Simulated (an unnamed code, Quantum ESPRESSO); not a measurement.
Consider CaS (Oldhamite), space group Fm-3m.

```xyz
2
Lattice="-2.7811 0.0000 2.7811 0.0000 2.7811 2.7811 -2.7811 2.7811 0.0000" Properties=species:S:1:pos:R:3 pbc="T T T"
Ca    0.0000    0.0000    0.0000
S    -2.7811    2.7811    2.7811
```

Method: DFT LDA, scalar-relativistic, plane waves, PseudoDojo norm-conserving pseudopotentials (unnamed code). Run with cutoff 979.61 eV, 8×8×8 k-mesh, fixed occupations.

The database entry behind the starting cell differs from later determinations by our own check (0.1 to 0.3 % short, probably kX units), so it need not match the best structure at ambient conditions.

Q: Predict the Born charge (rows field, columns displacement).

Neutrality makes the Born charges add up to zero. The most electronegative element, S, alone carries negative charge. Mean Born charge (rows field, columns displacement): Ca1 2.35, S2 -2.35 e.

Born charge (rows field, columns displacement) (e), principal values of the symmetric part by kind of site:

| atom | atoms with these values | low | middle | high | mean |
| --- | --- | --- | --- | --- | --- |
| Ca1 | 1 | 2.35 | 2.35 | 2.35 | 2.35 |
| S2 | 1 | -2.35 | -2.35 | -2.35 | -2.35 |

In full for S2:

```
-2.35  0.00  0.00
 0.00 -2.35  0.00
 0.00  0.00 -2.35
```

Cost of the run (unnamed code, DFPT phonons and Raman tensors, LDA, CaS, 2 atoms, k-mesh 8×8×8, cutoff 979.6 eV): 2.2 min of wall time on 2 threads of Intel Xeon Platinum 8488C (Sapphire Rapids), shared host.

[Host names and launcher messages were left out of these logs when they were recorded.]

[Logs are printed without paths, hosts, clocks, repeated set-up lines and the standing remarks that a program may print on its own settings, such as how far it seeks lower states.]

[Hosts, paths, dates, database ids (printed as entryN), source tags and the programs' standing remarks are cut or masked in the printed files.]

[This study's Quantum ESPRESSO runs used a patched development version (8.0dev).]
